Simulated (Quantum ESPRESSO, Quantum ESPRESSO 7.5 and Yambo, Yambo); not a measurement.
## A GW chain in Yambo: CaF2 (Fluorite)

Aim: the G0W0 gap of CaF2 (Fluorite) on PBE, step by step.

Method: PBE and many-body steps on it, plane waves, in Quantum ESPRESSO 7.5 and Yambo 5.3.0.

**1. The starting structure**

It takes space group Fm-3m (No. 225, cubic). The conventional cell has a = 5.462 Å, b = 5.462 Å, c = 5.462 Å, α = 90.00°, β = 90.00°, γ = 90.00°. Nearest to Ca lie 8 F at 2.37 Å. Nearest to F lie 4 Ca at 2.37 Å. Farther neighbours and most contacts between anions are not listed.

The cell and positions come from the Crystallography Open Database and are kept as given unless a step says otherwise.

**2. Ground state**

This step: Quantum ESPRESSO 7.5; DFT, PBE, plane waves, norm-conserving pseudopotentials.

The ground-state density comes first.

The input, pw.in:

```
&control
  calculation = 'scf'
  prefix = 'x'
  outdir = 'o'
  pseudo_dir = 'pseudo'
/
&system
  ibrav = 0
  nat = 3
  ntyp = 2
  ecutwfc = 72.0
  nbnd = 17
  force_symmorphic = .true.
/
&electrons
  conv_thr = 1e-10
  electron_maxstep = 80
  mixing_beta = 0.5
/
ATOMIC_SPECIES
  Ca 40.078 Ca.upf
  F 18.998 F.upf
CELL_PARAMETERS angstrom
  0.0000000000 2.7310000000 2.7310000000
  2.7310000000 0.0000000000 2.7310000000
  2.7310000000 2.7310000000 -0.0000000000
ATOMIC_POSITIONS crystal
  Ca 0.0000000000 0.0000000000 0.0000000000
  F 0.2500000000 0.2500000000 0.2500000000
  F 0.7500000000 0.7500000000 0.7500000000
K_POINTS automatic
  6 6 6 0 0 0
```

Command:

```
> OMP_NUM_THREADS=1 mpirun -n 4 pw.x -nk 4 -in pw.in > pw.out
```

The program printed:

```text
Program PWSCF v.7.5 starts

     This program is part of the open-source Quantum ESPRESSO suite
     for quantum simulation of materials; please cite
         "P. Giannozzi et al., J. Phys.:Condens. Matter 21 395502 (2009);
         "P. Giannozzi et al., J. Phys.:Condens. Matter 29 465901 (2017);
         "P. Giannozzi et al., J. Chem. Phys. 152 154105 (2020);
     in publications or presentations arising from this work. More details at
     Message from routine setup:
     using ibrav=0 with symmetry is DISCOURAGED, use correct ibrav instead

     G-vector sticks info

     bravais-lattice index     =            0
     lattice parameter (alat)  =       7.2985  a.u.
     unit-cell volume          =     274.9107 (a.u.)^3
     number of atoms/cell      =            3
     number of atomic types    =            2
     number of electrons       =        24.00
     number of Kohn-Sham states=           17
     kinetic-energy cutoff     =      72.0000  Ry
     charge density cutoff     =     288.0000  Ry
     scf convergence threshold =      1.0E-10
     mixing beta               =       0.5000
     number of iterations used =            8  plain     mixing
     Exchange-correlation= PBE
                           (   1   4   3   4   0   0   0)

     celldm(1)=   7.298533  celldm(2)=   0.000000  celldm(3)=   0.000000
     celldm(4)=   0.000000  celldm(5)=   0.000000  celldm(6)=   0.000000

     crystal axes: (cart. coord. in units of alat)
               a(1) = (   0.000000   0.707107   0.707107 )
               a(2) = (   0.707107   0.000000   0.707107 )
               a(3) = (   0.707107   0.707107  -0.000000 )

     reciprocal axes: (cart. coord. in units 2 pi/alat)
               b(1) = ( -0.707107  0.707107  0.707107 )
               b(2) = (  0.707107 -0.707107  0.707107 )
               b(3) = (  0.707107  0.707107 -0.707107 )
     Pseudo is Norm-conserving + core correction, Zval = 10.0
     Generated using ONCVPSP code by D. R. Hamann
     Using radial grid of 1766 points,  6 beta functions with:
     Pseudo is Norm-conserving + core correction, Zval =  7.0
     Generated using ONCVPSP code by D. R. Hamann
     Using radial grid of  832 points,  5 beta functions with:
     Ca               10.00    40.07800     Ca( 1.00)
     F                 7.00    18.99800     F ( 1.00)

     48 Sym. Ops., with inversion, found

   Cartesian axes

     site n.     atom                  positions (alat units)
         1        Ca     tau(   1) = (   0.0000000   0.0000000   0.0000000  )
         2        F      tau(   2) = (   0.3535534   0.3535534   0.3535534  )
         3        F      tau(   3) = (   1.0606602   1.0606602   1.0606602  )

     number of k points=    16
                       cart. coord. in units 2pi/alat
        k(    1) = (   0.0000000   0.0000000   0.0000000), wk =   0.0092593
        k(    2) = (   0.1178511   0.1178511  -0.1178511), wk =   0.0740741
        k(    3) = (   0.2357023   0.2357023  -0.2357023), wk =   0.0740741
        k(    4) = (  -0.3535534  -0.3535534   0.3535534), wk =   0.0370370
        k(    5) = (   0.2357023   0.0000000  -0.0000000), wk =   0.0555556
        k(    6) = (   0.3535534   0.1178511  -0.1178511), wk =   0.2222222
        k(    7) = (  -0.2357023  -0.4714045   0.4714045), wk =   0.2222222
        k(    8) = (  -0.1178511  -0.3535534   0.3535534), wk =   0.2222222
        k(    9) = (   0.0000000  -0.2357023   0.2357023), wk =   0.1111111
        k(   10) = (   0.4714045   0.0000000  -0.0000000), wk =   0.0555556
     [... 4 further rows ...]
        k(   15) = (  -0.1178511  -0.3535534   0.5892557), wk =   0.2222222
        k(   16) = (  -0.7071068   0.2357023   0.0000000), wk =   0.1111111

     Dense  grid:    22659 G-vectors     FFT dimensions: (  40,  40,  40)

     Initial potential from superposition of free atoms

     starting charge      23.9951, renormalised to      24.0000
     Starting wfcs are   13 randomized atomic wfcs +    4 random wfcs

     per-process dynamical memory:    21.7 Mb

     Self-consistent Calculation

     iteration #  1     ecut=    72.00 Ry     beta= 0.50

     total energy              =    -176.47095077 Ry
     estimated scf accuracy    <       0.32065457 Ry

     iteration #  2     ecut=    72.00 Ry     beta= 0.50

     total energy              =    -176.56034963 Ry
     estimated scf accuracy    <       0.04791954 Ry

     iteration #  3     ecut=    72.00 Ry     beta= 0.50

     total energy              =    -176.56917298 Ry
     estimated scf accuracy    <       0.00414210 Ry

     iteration #  4     ecut=    72.00 Ry     beta= 0.50

     total energy              =    -176.56948628 Ry
     estimated scf accuracy    <       0.00011609 Ry

     iteration #  5     ecut=    72.00 Ry     beta= 0.50

     total energy              =    -176.56950347 Ry
     estimated scf accuracy    <       0.00001034 Ry

     iteration #  6     ecut=    72.00 Ry     beta= 0.50

     total energy              =    -176.56950689 Ry
     estimated scf accuracy    <       0.00000808 Ry

     iteration #  7     ecut=    72.00 Ry     beta= 0.50

     total energy              =    -176.56950713 Ry
     estimated scf accuracy    <       0.00000085 Ry

     iteration #  8     ecut=    72.00 Ry     beta= 0.50

     total energy              =    -176.56950736 Ry
     estimated scf accuracy    <       0.00000002 Ry

     iteration #  9     ecut=    72.00 Ry     beta= 0.50

     total energy              =    -176.56950736 Ry
     estimated scf accuracy    <          4.7E-09 Ry

     iteration # 10     ecut=    72.00 Ry     beta= 0.50

     total energy              =    -176.56950736 Ry
     estimated scf accuracy    <          5.3E-10 Ry

     iteration # 11     ecut=    72.00 Ry     beta= 0.50

     End of self-consistent calculation

          k = 0.0000 0.0000 0.0000 (  2741 PWs)   bands (ev):

   -32.6355 -16.4595 -15.6891 -13.5664 -13.5664 -13.5664   1.3055   1.3055
     1.3055   3.1430   3.1430   3.1430  10.7279  12.5857  12.5857  14.6273
    14.6273

          k = 0.1179 0.1179-0.1179 (  2806 PWs)   bands (ev):

   -32.6273 -16.5253 -15.7617 -13.5768 -13.5768 -13.4458   1.4256   1.4256
     1.5192   2.8469   3.0209   3.0209  11.3978  12.6401  12.6401  14.3921
    14.5600

          k = 0.2357 0.2357-0.2357 (  2824 PWs)   bands (ev):

   -32.6108 -16.5952 -15.9723 -13.5974 -13.5974 -13.1934   1.7080   1.7080
     1.9335   2.3614   2.7472   2.7472  12.5975  12.7468  12.7468  14.2079
    14.4263

          k =-0.3536-0.3536 0.3536 (  2824 PWs)   bands (ev):

     [... further k-points ...]

     highest occupied, lowest unoccupied level (ev):     3.3957   10.7279

!    total energy              =    -176.56950736 Ry
     estimated scf accuracy    <          7.3E-12 Ry

     The total energy is the sum of the following terms:
     one-electron contribution =     -64.35240179 Ry
     hartree contribution      =      44.91337694 Ry
     xc contribution           =     -37.07850515 Ry
     ewald contribution        =    -120.05197736 Ry

     convergence has been achieved in  11 iterations

     XML data file, charge density, pseudopotentials, collected wavefunctions

=------------------------------------------------------------------------------=
   JOB DONE.
=------------------------------------------------------------------------------=
```

The job ended after 4.6 s (4 MPI ranks of Arm Neoverse V1, shared host; peak memory 0.23 GiB; 18 s of CPU time).

Numbers from this step:

```yaml
total_energy: -2402.3505 eV
gap: 7.332 eV
k_of_the_valence_top: 0, -0.5, -0.5
k_of_the_conduction_bottom: 0, 0, 0
least_direct_gap: 7.585 eV
```

The gap is indirect, with the least direct gap 0.25 eV higher.

**3. Bands along the symmetry lines**

The cheap functional maps the bands first; the places of the edges decide which points the dearer methods must see.

The input, pw.in:

```
&control
  calculation = 'bands'
  prefix = 'x'
  outdir = 'o'
  pseudo_dir = 'pseudo'
/
&system
  ibrav = 0
  nat = 3
  ntyp = 2
  ecutwfc = 72.0
  nbnd = 18
  force_symmorphic = .true.
/
&electrons
  conv_thr = 1e-9
  electron_maxstep = 80
  diago_full_acc = .true.
  diago_thr_init = 5e-6
/
ATOMIC_SPECIES
  Ca 40.078 Ca.upf
  F 18.998 F.upf
CELL_PARAMETERS angstrom
  0.0000000000 2.7310000000 2.7310000000
  2.7310000000 0.0000000000 2.7310000000
  2.7310000000 2.7310000000 -0.0000000000
ATOMIC_POSITIONS crystal
  Ca 0.0000000000 0.0000000000 0.0000000000
  F 0.2500000000 0.2500000000 0.2500000000
  F 0.7500000000 0.7500000000 0.7500000000
K_POINTS crystal
  50
  0.00000000 0.00000000 0.00000000 1
  0.06250000 0.00000000 0.06250000 1
  0.12500000 0.00000000 0.12500000 1
  0.18750000 0.00000000 0.18750000 1
  0.25000000 0.00000000 0.25000000 1
  0.31250000 0.00000000 0.31250000 1
  0.37500000 0.00000000 0.37500000 1
  0.43750000 0.00000000 0.43750000 1
  0.50000000 0.00000000 0.50000000 1
  0.51562500 0.03125000 0.51562500 1
  0.53125000 0.06250000 0.53125000 1
  0.54687500 0.09375000 0.54687500 1
  0.56250000 0.12500000 0.56250000 1
  0.57812500 0.15625000 0.57812500 1
  0.59375000 0.18750000 0.59375000 1
  0.60937500 0.21875000 0.60937500 1
  0.62500000 0.25000000 0.62500000 1
  0.37500000 0.37500000 0.75000000 1
  0.32812500 0.32812500 0.65625000 1
  0.28125000 0.28125000 0.56250000 1
  0.23437500 0.23437500 0.46875000 1
  0.18750000 0.18750000 0.37500000 1
  0.14062500 0.14062500 0.28125000 1
  0.09375000 0.09375000 0.18750000 1
  0.04687500 0.04687500 0.09375000 1
  0.00000000 0.00000000 0.00000000 1
  0.06250000 0.06250000 0.06250000 1
  0.12500000 0.12500000 0.12500000 1
  0.18750000 0.18750000 0.18750000 1
  0.25000000 0.25000000 0.25000000 1
  0.31250000 0.31250000 0.31250000 1
  0.37500000 0.37500000 0.37500000 1
  0.43750000 0.43750000 0.43750000 1
  0.50000000 0.50000000 0.50000000 1
  0.50000000 0.46875000 0.53125000 1
  0.50000000 0.43750000 0.56250000 1
  0.50000000 0.40625000 0.59375000 1
  0.50000000 0.37500000 0.62500000 1
  0.50000000 0.34375000 0.65625000 1
  0.50000000 0.31250000 0.68750000 1
  0.50000000 0.28125000 0.71875000 1
  0.50000000 0.25000000 0.75000000 1
  0.50000000 0.21875000 0.71875000 1
  0.50000000 0.18750000 0.68750000 1
  0.50000000 0.15625000 0.65625000 1
  0.50000000 0.12500000 0.62500000 1
  0.50000000 0.09375000 0.59375000 1
  0.50000000 0.06250000 0.56250000 1
  0.50000000 0.03125000 0.53125000 1
  0.50000000 0.00000000 0.50000000 1
```

The program printed:

```text
[banner, memory and clock lines left out]
Program PWSCF v.7.5 starts

     Atomic positions and unit cell read from directory:
     o/x.save/

     Message from routine setup:
     using ibrav=0 with symmetry is DISCOURAGED, use correct ibrav instead

     G-vector sticks info

     bravais-lattice index     =            0
     lattice parameter (alat)  =       7.2985  a.u.
     unit-cell volume          =     274.9107 (a.u.)^3
     number of atoms/cell      =            3
     number of atomic types    =            2
     number of electrons       =        24.00
     number of Kohn-Sham states=           18
     kinetic-energy cutoff     =      72.0000  Ry
     charge density cutoff     =     288.0000  Ry
     Exchange-correlation= PBE
                           (   1   4   3   4   0   0   0)

     celldm(1)=   7.298533  celldm(2)=   0.000000  celldm(3)=   0.000000
     celldm(4)=   0.000000  celldm(5)=   0.000000  celldm(6)=   0.000000

     crystal axes: (cart. coord. in units of alat)
               a(1) = (   0.000000   0.707107   0.707107 )
               a(2) = (   0.707107   0.000000   0.707107 )
               a(3) = (   0.707107   0.707107  -0.000000 )

     reciprocal axes: (cart. coord. in units 2 pi/alat)
               b(1) = ( -0.707107  0.707107  0.707107 )
               b(2) = (  0.707107 -0.707107  0.707107 )
               b(3) = (  0.707107  0.707107 -0.707107 )
     Pseudo is Norm-conserving + core correction, Zval = 10.0
     Generated using ONCVPSP code by D. R. Hamann
     Using radial grid of 1766 points,  6 beta functions with:
     Pseudo is Norm-conserving + core correction, Zval =  7.0
     Generated using ONCVPSP code by D. R. Hamann
     Using radial grid of  832 points,  5 beta functions with:
     Ca               10.00    40.07800     Ca( 1.00)
     F                 7.00    18.99800     F ( 1.00)

     48 Sym. Ops., with inversion, found

   Cartesian axes

     site n.     atom                  positions (alat units)
         1        Ca     tau(   1) = (   0.0000000   0.0000000   0.0000000  )
         2        F      tau(   2) = (   0.3535534   0.3535534   0.3535534  )
         3        F      tau(   3) = (   1.0606602   1.0606602   1.0606602  )

     number of k points=    50
                       cart. coord. in units 2pi/alat
        k(    1) = (   0.0000000   0.0000000   0.0000000), wk =   0.0400000
        k(    2) = (   0.0000000   0.0883883   0.0000000), wk =   0.0400000
        k(    3) = (   0.0000000   0.1767767   0.0000000), wk =   0.0400000
[...]
[... 38 further rows ...]
        k(   49) = (   0.0441942   0.7071068   0.0000000), wk =   0.0400000
        k(   50) = (   0.0000000   0.7071068   0.0000000), wk =   0.0400000

     Dense  grid:    22659 G-vectors     FFT dimensions: (  40,  40,  40)

     The potential is recalculated from file :
     o/x.save/charge-density

     Starting wfcs are   13 randomized atomic wfcs +    5 random wfcs

     Band Structure Calculation

     End of band structure calculation

          k = 0.0000 0.0000 0.0000 (  2741 PWs)   bands (ev):

   -32.6355 -16.4595 -15.6891 -13.5664 -13.5664 -13.5664   1.3055   1.3055
     1.3055   3.1429   3.1429   3.1429  10.7279  12.5857  12.5857  14.6273
    14.6273  14.6273

          k = 0.0000 0.0884 0.0000 (  2790 PWs)   bands (ev):

   -32.6338 -16.4750 -15.7012 -13.5704 -13.5704 -13.5390   1.3165   1.3165
[...]
14.6099  14.6099

          k = 0.0000 0.1768 0.0000 (  2806 PWs)   bands (ev):

[...]
14.5632  14.5632

          k =-0.0000 0.2652 0.0000 (  2834 PWs)   bands (ev):

[...]
k = 0.0000 0.4419-0.0000 (  2850 PWs)   bands (ev):

[...]
k =-0.0000 0.5303 0.0000 (  2830 PWs)   bands (ev):

[...]
k = 0.0000 0.6187-0.0000 (  2830 PWs)   bands (ev):

[...]
k = 0.4640 0.4640-0.0000 (  2846 PWs)   bands (ev):

[...]
k = 0.3315 0.3315-0.0000 (  2846 PWs)   bands (ev):

[...]
k = 0.3094 0.7071-0.0000 (  2834 PWs)   bands (ev):

[...]
k = 0.2210 0.7071-0.0000 (  2842 PWs)   bands (ev):

[...]
k = 0.1768 0.7071-0.0000 (  2842 PWs)   bands (ev):

[...]
k = 0.0442 0.7071 0.0000 (  2836 PWs)   bands (ev):

[...]
14.2745  16.7948

          k = 0.0000 0.7071 0.0000 (  2874 PWs)   bands (ev):

   -32.5917 -16.8005 -15.9923 -13.6693 -13.6693 -12.8914   0.7128   1.7583
     1.7583   3.0374   3.0374   3.3957  11.5404  12.9370  13.4933  14.2738
    14.2738  16.7353

     XML data file, pseudopotentials, collected wavefunctions
```

Elapsed: 4.5 s, on 4 MPI ranks; peak memory 0.21 GiB.

Numbers from this step:

```
gap                        : 7.332 eV
k of the valence top       : 0.5, 0, 0.5
k of the conduction bottom : 0, 0, 0
least direct gap           : 7.585 eV
```

The gap is 7.332 eV, as in the run before at this level.

Electronic bands along the path, in eV, zero at the top of the highest filled band:

```
    point  band 9  band 10  band 11  band 12  band 13  band 14  band 15  band 16
        Γ   -2.09    -0.25    -0.25    -0.25     7.33     9.19     9.19    11.23
  halfway   -1.60    -1.13    -0.25    -0.25     8.63     9.51     9.61    10.51
        X   -1.64    -0.36    -0.36     0.00     8.14     9.54    10.10    10.88
  halfway   -1.60    -0.43    -0.38    -0.02     8.22     9.59    10.02    10.67
        U   -1.49    -0.64    -0.44    -0.10     8.40     9.73     9.83    10.36
jump to K   -1.49    -0.64    -0.44    -0.10     8.40     9.73     9.83    10.36
  halfway   -1.33    -1.17    -0.80    -0.22     8.82     9.29     9.58    10.57
        Γ   -2.09    -0.25    -0.25    -0.25     7.33     9.19     9.19    11.23
  halfway   -1.67    -0.81    -0.50    -0.50     8.63     9.30     9.30    10.85
        L   -1.28    -1.23    -0.83    -0.83     9.40     9.40     9.77    10.77
  halfway   -1.26    -0.96    -0.49    -0.42     8.75     9.58     9.88    10.33
        W   -1.03    -1.03    -0.27    -0.09     8.47     9.76     9.95     9.95
  halfway   -1.47    -0.56    -0.32    -0.04     8.29     9.64     9.95    10.48
        X   -1.64    -0.36    -0.36     0.00     8.14     9.54    10.10    10.88
```

(Part 1 of 3 ends here.)

[Paths, hosts, dates, memory and timing lines, banners, echoed tables and standing remarks are left out of the program output.]

[Logs are printed without paths, hosts, clocks, repeated set-up lines and the standing remarks that a program may print on its own settings, such as how far it seeks lower states.]

[Runs of the session that timed out or met a known fault of the program may be left out.]

[Hosts, paths, dates, database ids (printed as entryN), source tags and the programs' standing remarks are cut or masked in the printed files.]
